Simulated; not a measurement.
# MgO (Fm-3m): V_Mg-V_O, q = 0, part 2 of 2

Aim: the structure, spin and electronic states of V_Mg-V_O in MgO (Fm-3m) with charge 0. The model is a cell of 54 host atoms with 1 Mg and 1 O taken out.

Plane-wave PAW DFT, r2SCAN; relaxation and single points of a defect supercell.

So far: Set-up; Relaxation, r2SCAN.

## Step 2: Relaxation, r2SCAN (continued)

Level of this step: plane-wave PAW DFT, r2SCAN; relaxation of all atoms of a defect supercell; PAW set soft_1.

Relaxation path:

```
step  energy less that of the first step (eV)  largest force component (eV/Å)
   1                                   0.0000                          1.4394
   2                                  -1.1053                          0.7547
   3                                  -1.4856                          0.1852
   4                                  -1.4896                          0.2344
   5                                  -1.4977                          0.0254
   6                                  -1.4980                          0.0132
```

The atoms that moved most (Å, from the sites as typed, ahead of the random displacement, the mean shift of all atoms taken out):

```
atom      dx      dy      dz  length
 O33   0.131   0.002  -0.014   0.132
 O43  -0.127   0.000  -0.017   0.128
 O31   0.003  -0.117  -0.018   0.119
 O45   0.004   0.113  -0.018   0.114
Mg44  -0.084  -0.001   0.040   0.093
 O49  -0.004  -0.003   0.091   0.092
Mg34   0.076  -0.001   0.036   0.084
Mg13   0.040  -0.001  -0.074   0.084
```

The largest force component ends at 0.0132 eV/Å, within the tolerance of 0.02 eV/Å. The energy fell by 1.50 eV, counted from the randomly displaced start.

The atoms nearest to the centre after the run:

```
atom  distance (Å)
Mg32         2.396
Mg46         2.398
Mg44         2.403
Mg34         2.410
 O45         2.449
 O31         2.450
 O43         2.455
 O33         2.471
```

## Step 3: Levels and charges at this geometry

The relaxed structure is kept and the sampling changed to a 2×2×2 shifted mesh. This run also reports how far each state near the gap is spread, and the spin density at the nuclei.

The sampling is now a 2×2×2 shifted mesh.

Contents of q0_M2.point/input.yaml:

```yaml
crystal:
  checkpoint: "../q0_M2.relax.run"
  host: checkpoint
basis:
  ecutwfc: 500
  xc_grid: 2
hamiltonian:
  xc: r2scan
  pseudopotentials: { kind: paw, paw: { folder: soft_1 } }
kpoints:
  mp_grid: { grid: [2, 2, 2], shift: [0.5, 0.5, 0.5] }
magnetization:
  spin_polarized: true
  initial_magnetization: 2
  spin_locking: { lock_magnetization: hard }
scf:
  occupations: { method: fermi_dirac, width: 0.01 }
  max_iter: 60
output:
  forces: true
  eigenvalues: true
  charged_corrections:
    epsilon: 3.24
    static_epsilon: 10.37
    defect_position: [0.583333, 0.583333, 0.416667]
  eigenstates: { localisation: true }
  populations: true
  efg: {}
  band_densities: [{ bands: [v1, v1] }, { bands: [c1, c1] }]
  write_density: true
  write_potential: true
  volumetric_format: npy
checkpoint:
  read: "../q0_M2.relax.run"
  write: "../q0_M2.point.run"
  compress: false
  write_wavefunctions: false
  write_every: 100000
```

The run is started by

```sh
> dft run input.yaml --threads 4 --pin off --max-ram 7536MiB --backend cpu --events-out ev --progress --plain --runs-dir out
```

Numbers of over 12 decimals in the logs are rounded to 6 here.

Log:

```text
[...]
crystal.checkpoint: the structure is that of <dir>, a `relax` run, at its step 6: its result, under r2scan at a charge of 0 e; 52 atoms read, 0 with a starting moment; crystal.structure_sha256 for this input is
[...]
Crystal: 52 atoms, lattice volume = 502.776 Å³
Basis set: ecut = 500 eV, 12675 PW (Γ), exchange–correlation on 144×144×144 points (8 copies of the dense FFT grid, shifted against one another)
Bands: 261, of which v1, the nominal top of the filled ones, is band 208 counted from 1 (207 counted from 0)
Symmetry: 1 space group operations
[...]
k-points: 4 of 8 (time reversal used)
[...]
Stability of the state it starts from, as read at its close in the collinear treatment: not read, because the mixer in use, unlike msr1, does not test its closes by its own steps (another_mixer); its run was given moments
Starting moments: Σ|m| = 2 μB on 52 of 52 sites; this step starts from the density that it was given
[...]
SCF iter   1: F=—  HF=-64949.528127 eV  |F-HF|=—  |Δ(HF+E_count)|=         —  Δρ=6.40e-3 (↑1.03e-3 ↓6.40e-3)  dr2=2.57e-1  dr2_τ=4.07e-3  dr2_m=4.84e-2  M=2.000 μB ∫|m|=2.193 μB  β_m=1.20  ethr=6.15e-5  ⟨swp⟩=5.5  Hψ=11549  notcnv=0
[...]
spin=Collinear: Kerker preconditioning applied to the charge; magnetization (m = ρ↑ − ρ↓) channel mixes plain (no charge-response kernel on spin).
SCF iter   2: F=—  HF=-64949.525346 eV  |F-HF|=—  |Δ(HF+E_count)|=   2.78e-3  Δρ=3.68e-3 (↑2.23e-3 ↓3.68e-3)  dr2=2.62e-1  dr2_τ=6.26e-4  dr2_m=3.34e-3  M=2.000 μB ∫|m|=2.184 μB  β_m=1.20  ethr=6.15e-5  ⟨swp⟩=3.6  Hψ=3270  notcnv=0  κ⁻¹=1.0e0(r=1)
[...]
SCF iter  24: F=-64949.520638 eV  HF=-64949.520638 eV  |F-HF|=2.90e-8  |Δ(HF+E_count)|=   3.30e-8  Δρ=1.65e-6 (↑1.62e-6 ↓1.65e-6)  dr2=5.82e-8  dr2_τ=5.03e-10  dr2_m=5.31e-10  M=2.000 μB ∫|m|=2.177 μB  ethr=2.40e-11  ⟨swp⟩=11.6  Hψ=13284  notcnv=0
SCF 1 converged in 24 iterations: F = -64949.520638 eV  dr2 = 5.82e-8
[...]
this state was not tested for a lower state beside it, because the mixer in use, unlike msr1, does not test its closes by its own steps (another_mixer; see scf.mixing.algorithm and scf.lower_state_search)
SCF converged after 24 iterations
Magnetization: 2.0000 μB (209.0000 up, 207.0000 down)
Absolute magnetization: 2.1681 μB (∫|ρ↑−ρ↓|, with the PAW one-centre terms)
[...]
Per-site moments (μB) at R_I (Å): [(0.000916657, 0.840769), (0.031808, 0.864329), (0.000167486, 0.864329), [... 49 left out ...]
Free energy (F): -64949.520638 eV
[...]
Internal energy: -64949.515824 eV  (E = F + TS)
E sigma→0 (E₀):  -64949.518231 eV
Entropy (-TS):   -0.004814 eV (-0.093 meV/atom)
Fermi energy:    8.464554 (↑ 11.646696, ↓ 7.255221) eV
[...]
--- Forces (eV/Å), atoms counted from 1 ---
  atom   1  Mg    -0.08386207    -0.03885549    -0.07069666
  atom   2  O      0.03015338    -0.03955534    -0.00655755
  [... 18 atoms left out ...]
  atom  21  Mg    -0.00888193    -0.07094536     0.02321026
  [... 9 atoms left out ...]
  atom  31  O     -0.00536788     0.05920647    -0.00243283
  atom  32  Mg     0.00521007     0.00821814    -0.05270490
  atom  33  O     -0.13252669    -0.05646163    -0.02110495
  atom  34  Mg     0.01110163     0.01555218    -0.08904322
  [... 8 atoms left out ...]
  atom  43  O      0.07654489     0.02644751    -0.03489329
  atom  44  Mg     0.07181299     0.00722151    -0.06849636
  atom  45  O     -0.06933360    -0.05895541     0.01020081
  atom  46  Mg     0.00917773     0.03146517     0.02052494
  [... 1 atom left out ...]
  atom  48  Mg    -0.05520238    -0.05362609     0.00586339
  [... 4 atoms left out ...]
  max |Σ_I F_I| component: 1.67e-2 eV/Å
--- PAW observables at the nuclei: V_zz in 10²¹ V/m², potentials from the cell's mean, atoms counted from 1 ---
  [... 40 lines on atoms farther from the defect left out ...]
  atom  21  Mg V_zz =    -0.402300   η = 0.1804   by run symmetry: allowed
            electrostatic potential = -1105.140286 V   contact ρ = 7811.462339 e/Å³   contact ρ_s (e/Å³): all electrons -0.036171, valence -0.035384
  [... 18 lines on atoms farther from the defect left out ...]
  atom  31  O  V_zz =    -0.930358   η = 0.7093   by run symmetry: allowed
[...]
atom  32  Mg V_zz =    +1.352125   η = 0.4666   by run symmetry: allowed
[...]
atom  33  O  V_zz =    +0.915048   η = 0.9972   by run symmetry: allowed
[...]
atom  34  Mg V_zz =    +1.397759   η = 0.2731   by run symmetry: allowed
[...]
atom  43  O  V_zz =    -0.829249   η = 0.3985   by run symmetry: allowed
[...]
atom  44  Mg V_zz =    +1.355792   η = 0.4587   by run symmetry: allowed
[...]
atom  45  O  V_zz =    +2.593172   η = 0.3683   by run symmetry: allowed
[...]
atom  46  Mg V_zz =    +1.393572   η = 0.3231   by run symmetry: allowed
[...]
atom  48  Mg V_zz =    -0.346846   η = 0.3391   by run symmetry: allowed
[...]
--- Band table (eV; the first three rows and the last of 8) ---
[...]
[... further k-points left out ...]
--- Löwdin populations: 52 sites ---
  site symbol       q [e]    m [muB]
     0     Mg      8.4317    -0.0041
     1      O      7.4044     0.0346
  [... 18 atoms left out ...]
    20     Mg      8.4312    -0.0019
  [... 9 atoms left out ...]
    30      O      7.3718     0.1144
    31     Mg      8.5136     0.0884
    32      O      7.3709     0.1170
    33     Mg      8.5133     0.0877
  [... 8 atoms left out ...]
    42      O      7.3752     0.1095
    43     Mg      8.5114     0.0858
    44      O      7.3340     0.1728
    45     Mg      8.5140     0.0894
  [... 1 atom left out ...]
    47     Mg      8.4318    -0.0019
  [... 4 atoms left out ...]
  spilling = 0.009173 (of n_electrons = 416.000000)
--- Band densities, each state counted as filled ---
  window                                       electrons  max residual (eV)  cut levels
  bands: [v1, v1]                    1.000000 + 1.000000             6.9e-7           0
  bands: [c1, c1]                    1.000000 + 1.000000             1.7e-4           0
```

Run time: 3.8 min. Hardware: 4 threads of Intel Xeon Platinum 8259CL at 2.50GHz (Skylake/Cascade Lake), shared host; peak memory 3.8 GiB; 14 min of CPU time.

In the SCF lines HF is the Harris–Foulkes energy and dr2 the Hartree energy of the density residual, in eV; the loop may stop once dr2 is under the threshold and the program's other checks hold. Hψ counts applications of the Hamiltonian.

Under r2SCAN at a 2×2×2 shifted mesh the largest force component on this structure is 0.16 eV/Å, so it isn't at rest in these settings.

From eigenstates.tsv, first k-point; energies on the run's zero. The participation number counts the atoms that a state is spread over, of 52; bands count from 0.

```
spin  band  energy (eV)  occupation  participation  largest share on  share
down   201        6.762        1.00           19.2               O47   0.13
down   202        6.810        1.00           18.9               O47   0.10
down   203        6.831        1.00           21.8               O45   0.09
down   204        6.971        1.00           13.6               O49   0.16
down   205        7.206        0.99           12.3               O31   0.16
down   206        7.257        0.45            9.9               O33   0.21
down   207        7.314        0.00            6.9               O49   0.31
down   208       11.313        0.00           11.8              Mg28   0.13
down   209       13.814        0.00           49.5              Mg28   0.03
down   210       15.042        0.00           33.3              Mg34   0.06
down   211       15.374        0.00           18.5              Mg46   0.10
  up   203        6.724        1.00           17.6               O35   0.12
  up   204        6.747        1.00           25.0               O47   0.07
  up   205        6.909        1.00           10.7               O31   0.16
  up   206        7.018        1.00           26.6               O35   0.06
  up   207        7.050        1.00           24.6               O31   0.07
  up   208        9.449        1.00           10.5              Mg28   0.15
  up   209       13.615        0.00           50.3              Mg34   0.03
  up   210       14.646        0.00           19.5              Mg34   0.11
  up   211       14.803        0.00           12.8              Mg46   0.13
  up   212       15.278        0.00           23.0              Mg28   0.12
  up   213       15.775        0.00           46.0              Mg34   0.04
```

Valence electrons by atom (Löwdin), nearest atoms first, with the excess over far atoms of the same element, which can also hold differences between inequivalent host sites (the log counts sites from 0):

```
atom  distance from the centre (Å)  electrons  excess
Mg32                          2.40      8.514   0.077
Mg46                          2.40      8.514   0.077
Mg44                          2.40      8.511   0.075
Mg34                          2.41      8.513   0.077
 O45                          2.45      7.334  -0.079
 O31                          2.45      7.372  -0.041
 O43                          2.45      7.375  -0.038
 O33                          2.47      7.371  -0.042
```

The largest moments in the atoms' spheres: O49 0.21, O45 0.15, O33 0.10, O31 0.10, O43 0.10, O41 0.06 μB.

Isotropic hyperfine couplings from the contact spin densities (Fermi contact term with core polarisation, no dipolar part), the largest:

```
atom  isotope  distance from the centre (Å)  contact spin density (e/Å³)  A (MHz)
 O45      17O                          2.45                        0.257    -11.5
 O22      17O                          3.75                        0.239    -10.8
 O10      17O                          3.75                        0.237    -10.6
 O12      17O                          3.76                        0.236    -10.6
 O24      17O                          3.76                        0.234    -10.5
Mg28     25Mg                          3.20                        0.514    -10.4
 O49      17O                          3.25                        0.219     -9.9
 O31      17O                          2.45                        0.198     -8.9
 O33      17O                          2.47                        0.196     -8.8
 O43      17O                          2.45                        0.189     -8.5
```

Spin density in the ac plane at fractional y = 0.583, through the centre.

Ten even steps from '0' (-0.002 e/Å³) to '9' (0.073 e/Å³), each cell a mean:
```
0000000000000000000000000
0000000000000000000000000
0000000000000000000000000
0000000000000000000000000
0000000000000000000000000
0000100000000000000010000
0000000000000000000000000
0000000011100000000000000
0000000134431000000000000
0000001257764200000000000
0000000358986310000000000
0000000258997521001320000
0000000147998531001573000
0000000025887532000254100
0000000002566532100011100
0000000000234321000000000
0000000000011211000000000
0000000000000000000000000
0000000000000000001110000
0000000000000000001331000
0000000000000000000232000
0000000000000000000011000
0000000000000000000000000
0000000000000000000000000
```
Columns run along a (8.9 Å), rows up along c (8.9 Å).

Valence density in the ac plane at fractional y = 0.583, through the centre. It is the smooth field of the valence electrons, not physical close to the nuclei.

Ten even steps from '_' (0.0 e/Å³) to '@' (1.7 e/Å³), each cell a mean:
```
......____________::..____________....____________
__......__________......____________....__________
__::----..________..----::________..::--::..______
__::++##++..______..++##**::______..--**##--..____
__..++@@@@==..____..==%%@@++..____..::**@@**::..__
....::++##==::......::==##++::........--****--....
**--..::--::....----....::::....--==....::::::..::
****..__....____::--..____..____--##==____....__..
..::..____________________________::::..__________
__......____________________________......________
__::----::________________________..::----..______
__::++%%++::________________________::++**--..____
__..++@@@@==..______________________..--**++::..__
....::++##==::..______________________..--==::....
**::....::::....::::____________________........--
##**..____..____::==..__________________________..
..::..____________....____________________________
__......__________......__________________________
..::----..________..----::..________......________
..::**%%++..______..==%%**::..______::====::______
__::++@@%%--..____..--%%@@++::______::==**==::____
::..::++**==..........==**++::........--++++--....
@@--....::::....====....::::....==##::..::--::..==
##++..____..____--##::__________::**==..__....__..
```
Columns run along a (8.9 Å), rows up along c (8.9 Å).

Electrostatic potential energy in the ac plane at fractional y = 0.583, through the centre. With pseudopotentials it is smooth inside the atoms' cores, unlike the true potential.

Values in eV, 13 rows by 16 columns, each cell a mean:
```
  2   2   8  11  10   5  -1   5  10  11   8   2   4   9  11   9
 11   8   7  11  10  10   9   5  10  11  11  11   6   9  11  10
  6   6  -7   5   7   5   7  -5   2   8   6   8   1  -3   8   5
-14   0   8   9   5 -10  -4   7   9   7  -8  -8   6   9   9  -2
 -6  -4   7  11   9   1  -3   5  10  10   2  -9   1   9  11   6
  9   7   9  11  11  10   8   9  11  12  11   9   8  10  11  11
  9   5  -6   7   9   8  10  12  13  13  14  14   7   3   9   8
 -7   5   5   7   5  -4   2  10  13  14  14  14  14  10   8  -3
-13  -5   8  11   7  -6  -8   5  11  13  14  14  14  14  11   1
  7   5   9  11  11   8   5   7  10  12  13  14  14  14  12  10
 10   5   1  10  10  10   8  -1   7  10  10  12  10  11  11   9
 -2   6  -1   6   5  -1   5   1   3   7  -2   1   7   4   8  -1
-16  -3   9  11   5 -13 -11   6  10   8  -6 -15   1  10   9  -3
```
Columns run along a (8.9 Å; values clipped at the 3rd and 97th percentile), rows up along c (8.9 Å).

From the caveats of place-levels on the r2SCAN run of this state at a 2×2×2 shifted mesh, each cut to its opening words:

- charge 0 (2 μB): its alignment with the host at atomic sites is doubtful: the cell is too small to show whether the defect's potential has decayed: take a larger one
- charge 0 (2 μB): the far atoms show a dipole or second moment of the defect's charge, for which the correction takes or leaves out 1.128 eV: further moments aren't read, and [...]
- charge 0 (2 μB): its moments are held at its close (magnetization.spin_locking), by a field of 1.208 eV a Bohr magneton, and its energy and levels are of the state that this [...]
- charge 0 (2 μB): flagged: stability check not made

## Step 4: What came out

| Quantity | Value |
| --- | --- |
| charge | 0 |
| total moment | 2.00 μB, locked in the input |
| energy over the lowest state of this charge, uncorrected | 2.66 eV |
| energy gained in the first finished relaxation of this state as set up | 1.50 eV, from the randomly displaced start |
| largest displacement from the ideal sites | 0.13 Å |
| atoms nearest to the centre | Mg 2.40, Mg 2.40, Mg 2.40, Mg 2.41, O 2.45, O 2.45, O 2.45, O 2.47 Å |
| states at the filling edge | filled in part |
| largest moment in an atom's sphere | 0.21 μB on O49 |

In words: At charge 0 the cell relaxes by 1.50 eV from its start (a figure that depends in part on that start) in its first finished relaxation; after the last one (r2SCAN) atoms stand up to 0.13 Å from the ideal sites. place-levels (r2SCAN) holds charge 0 at 0 μB (lowest) and 2 μB (2.66 eV over the lowest), and puts (+1/0) at -0.01 eV (with band filling) and (0/−1) at 3.03 eV above the valence top, with a gap of 5.68 eV. Another run of this charge, with another spin or start, lies 2.66 eV lower under r2SCAN at a 2×2×2 shifted mesh, so this is not the ground state. The energy fell by 1.498 eV from the randomly displaced start; against the sites as typed, O33 ends farthest off, by 0.13 Å, once the mean shift is taken out. Under r2SCAN at a 2×2×2 shifted mesh, some levels at the filling edge are filled in part, under a smearing of 0.01 eV. What this leaves open: the images are only 8.9 Å apart; r2SCAN makes the gap too small and tends to spread out bound carriers; force components of up to 0.16 eV/Å remain in a run at the final settings.

[Logs are printed without paths, hosts, clocks, repeated set-up lines and the standing remarks that a program may print on its own settings, such as how far it seeks lower states.]

[Hosts, paths, dates, database ids (printed as entryN), source tags and the programs' standing remarks are cut or masked in the printed files.]

[A defect's name tells the site on which it was built; relaxed atoms can leave that site.]

[For some hosts the program warned that the k-mesh of the response run may be too coarse for force constants and the static dielectric constant; such warnings are not shown here.]
